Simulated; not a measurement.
# BaH2 (Pnma): V_Ba, q = −2, part 2 of 2

Wanted: the geometry of V_Ba at charge −2 in BaH2 (Pnma), and the states that it brings. We take a cell of 72 host atoms with 1 Ba taken out.

Plane-wave PAW DFT, LDA; relaxation and single points of a defect supercell at fixed charge in a uniform background.

So far: The starting structure; Geometry, LDA.

### Step 3. Single point on the relaxed structure

Level of this step: plane-wave PAW DFT, LDA; single point of a charged defect supercell on the structure relaxed with LDA.

This run also reports how far each state near the gap is spread.

qm2.point/input.yaml

```yaml
crystal:
  checkpoint: "../qm2.relax.run"
  host: checkpoint
total_charge: -2
basis:
  ecutwfc: 420
  xc_grid: 2
hamiltonian:
  xc: lda
kpoints:
  mp_grid: { grid: [1, 1, 1] }
scf:
  occupations: { method: fermi_dirac, width: 0.01 }
  max_iter: 100
output:
  forces: true
  eigenvalues: true
  charged_corrections:
    epsilon: [4.77, 4.66, 4.9]
    static_epsilon: [10.0, 9.78, 11.08]
    defect_position: [0.38026, 0.416667, 0.387114]
  eigenstates: { localisation: true }
  populations: true
checkpoint:
  write: "../qm2.point.run"
  compress: false
  write_wavefunctions: false
  write_every: 100000
```

On the command line:

```bash
> dft run input.yaml --threads 4 --pin off --max-ram 6594MiB --backend cpu --events-out ev --progress --plain --runs-dir out
```

Numbers of over 12 decimals in the logs are rounded to 6 here.

Log:

```text
[...]
crystal.checkpoint: the structure is that of <dir>, a `relax` run, at its step 11: its result, under lda at a charge of -2 e; 71 atoms read, 0 with a starting moment; no density is read with it (checkpoint.read); crystal.structure_sha256 for this input is
[...]
Crystal: 71 atoms, lattice volume = 1219.442 Å³
Basis set: ecut = 420 eV, 23851 PW (Γ), exchange–correlation on 180×180×108 points (8 copies of the dense FFT grid, shifted against one another)
Bands: 211, of which v1, the nominal top of the filled ones, is band 140 counted from 1 (139 counted from 0)
Symmetry: 1 space group operations
[...]
k-points: 1
[...]
SCF iter   1: F=—  HF=-133702.087142 eV  |F-HF|=—  |Δ(HF+E_count)|=         —  Δρ=9.13e-3  dr2=1.03e0  ethr=1.77e-3  ⟨swp⟩=9.0  Hψ=1204  notcnv=0  defer=40
[...]
SCF iter   8: F=-133701.770835 eV  HF=-133701.770835 eV  |F-HF|=2.18e-9  |Δ(HF+E_count)|=   5.06e-8  Δρ=8.67e-7  dr2=2.61e-8  ethr=3.57e-11  ⟨swp⟩=15.0  Hψ=1574  notcnv=0
SCF 1 converged in 8 iterations: F = -133701.770835 eV  dr2 = 2.61e-8
[...]
SCF converged after 8 iterations
Free energy (F): -133701.770835 eV
[...]
Internal energy: -133701.770835 eV  (E = F + TS)
E sigma→0 (E₀):  -133701.770835 eV
Fermi energy:    6.375838 eV
[...]
--- Forces (eV/Å), atoms counted from 1 ---
  atom   1  Ba     0.00203682    -0.00457264    -0.00080418
  atom   2  Ba    -0.00280369    -0.00384990    -0.00052886
  [... 3 atoms left out ...]
  atom   6  H      0.00111623     0.00195416     0.00085271
  [... 1 atom left out ...]
  atom   8  H     -0.00148377     0.00077959    -0.00150798
  [... 2 atoms left out ...]
  atom  11  H     -0.00109148     0.00221305    -0.00050399
  [... 2 atoms left out ...]
  atom  14  Ba    -0.00553059     0.00109589     0.00131203
  [... 1 atom left out ...]
  atom  16  H      0.00161821    -0.00038642    -0.00148256
  atom  17  H      0.00120831    -0.00203294     0.00055600
  [... 1 atom left out ...]
  atom  19  H     -0.00121221    -0.00088307    -0.00141045
  [... 1 atom left out ...]
  atom  21  H      0.00068655    -0.00024078    -0.00003854
  atom  22  H     -0.00135542    -0.00197815    -0.00011615
  [... 27 atoms left out ...]
  atom  50  Ba     0.00451864     0.00033463     0.00469600
  [... 21 atoms left out ...]
  max |Σ_I F_I| component: 1.12e-5 eV/Å
[...]
F Makov-Payne    = n/a  (the rows are of the electrons' constant alone; dft place-levels tells what screens the charge)
[...]
--- Band table (eV) ---
[...]
--- Löwdin populations: 71 sites ---
  site symbol       q [e]
     0     Ba      8.4570
     1     Ba      8.4256
  [... 3 atoms left out ...]
     5      H      1.6494
  [... 1 atom left out ...]
     7      H      1.6476
  [... 2 atoms left out ...]
    10      H      1.6465
  [... 2 atoms left out ...]
    13     Ba      8.4252
  [... 1 atom left out ...]
    15      H      1.6417
    16      H      1.6494
  [... 1 atom left out ...]
    18      H      1.6476
  [... 1 atom left out ...]
    20      H      1.6389
    21      H      1.6465
  [... 27 atoms left out ...]
    49     Ba      8.4233
  [... 21 atoms left out ...]
  spilling = 0.022910 (of n_electrons = 280.000000)
```

It took 8.3 s on 4 threads of Arm Neoverse V2, shared host; peak memory 1.1 GiB; 31 s of CPU time.

The column dr2 measures how far the density is from self-consistency, as an energy; F and HF (Harris–Foulkes) agree once it is small.

From eigenstates.tsv, first k-point; energies on the run's zero. The participation number counts the atoms that a state is spread over, of 71; bands count from 0.

| spin | band | energy (eV) | occupation | participation | largest share on | share |
| --- | --- | --- | --- | --- | --- | --- |
| both | 134 | 4.656 | 2.00 | 23.6 | H59 | 0.14 |
| both | 135 | 4.736 | 2.00 | 7.6 | H22 | 0.25 |
| both | 136 | 4.940 | 2.00 | 31.3 | H19 | 0.08 |
| both | 137 | 5.015 | 2.00 | 37.5 | H17 | 0.05 |
| both | 138 | 5.099 | 2.00 | 24.5 | H21 | 0.12 |
| both | 139 | 5.194 | 2.00 | 27.5 | H52 | 0.11 |
| both | 140 | 7.559 | 0.00 | 40.9 | H70 | 0.06 |
| both | 141 | 7.579 | 0.00 | 56.5 | Ba50 | 0.03 |
| both | 142 | 7.628 | 0.00 | 54.1 | H32 | 0.04 |
| both | 143 | 7.689 | 0.00 | 51.3 | H52 | 0.03 |
| both | 144 | 8.010 | 0.00 | 57.4 | H31 | 0.04 |

Under LDA at the zone centre alone, the highest filled state is spread over 27 of 71 atoms, and the lowest empty one, 2.37 eV above it, is spread over 41 of 71 atoms.

Löwdin populations of the atoms near the centre, and their excess over far atoms of the same element, which can also hold differences between inequivalent host sites (the log counts sites from 0):

| atom | distance from the centre (Å) | electrons | excess |
| --- | --- | --- | --- |
| H21 | 2.39 | 1.639 | -0.013 |
| H11 | 2.56 | 1.647 | -0.006 |
| H22 | 2.58 | 1.646 | -0.006 |
| H6 | 3.14 | 1.649 | -0.003 |
| H17 | 3.15 | 1.649 | -0.003 |
| H8 | 3.33 | 1.648 | -0.004 |
| H19 | 3.34 | 1.648 | -0.004 |
| Ba50 | 3.45 | 8.423 | -0.031 |

### Step 4. What came out

| Item | Value |
| --- | --- |
| charge | −2 |
| total moment | none, the run has no spin polarisation |
| energy gained in the first finished relaxation of this state as set up | 2.90 eV, from the randomly displaced start |
| largest displacement from the ideal sites | 1.16 Å |
| atoms nearest to the centre | H 2.39, H 2.56, H 2.58, H 3.14, H 3.15, H 3.33, H 3.34 Å |
| highest filled state at the first k-point | spread over 27 of 71 atoms |
| lowest empty state at the first k-point | 2.37 eV above it, spread over 41 of 71 atoms |

**Reading.** At charge −2 the cell relaxes by 2.90 eV from its start (a figure that depends in part on that start) in its first finished relaxation; after the last one (LDA) atoms stand up to 1.16 Å from the ideal sites; at the first k-point the highest filled state is spread over 27 of 71 atoms and the lowest empty one lies 2.37 eV above it. The energy fell by 2.901 eV from the randomly displaced start; against the sites as typed, H59 ends farthest off, by 1.16 Å, once the mean shift is taken out. Limits: sampling at the zone centre alone can move energies of charged and open-shell states by tenths of an eV or more in cells of this size; the images are only 7.6 Å apart; LDA makes the gap too small and tends to spread out bound carriers; spin–orbit coupling, which can matter with heavy atoms, is left out.

[Logs are printed without paths, hosts, clocks, repeated set-up lines and the standing remarks that a program may print on its own settings, such as how far it seeks lower states.]

[Hosts, paths, dates, database ids (printed as entryN), source tags and the programs' standing remarks are cut or masked in the printed files.]

[A defect's name tells the site on which it was built; relaxed atoms can leave that site.]

[For some hosts the program warned that the k-mesh of the response run may be too coarse for force constants and the static dielectric constant; such warnings are not shown here.]
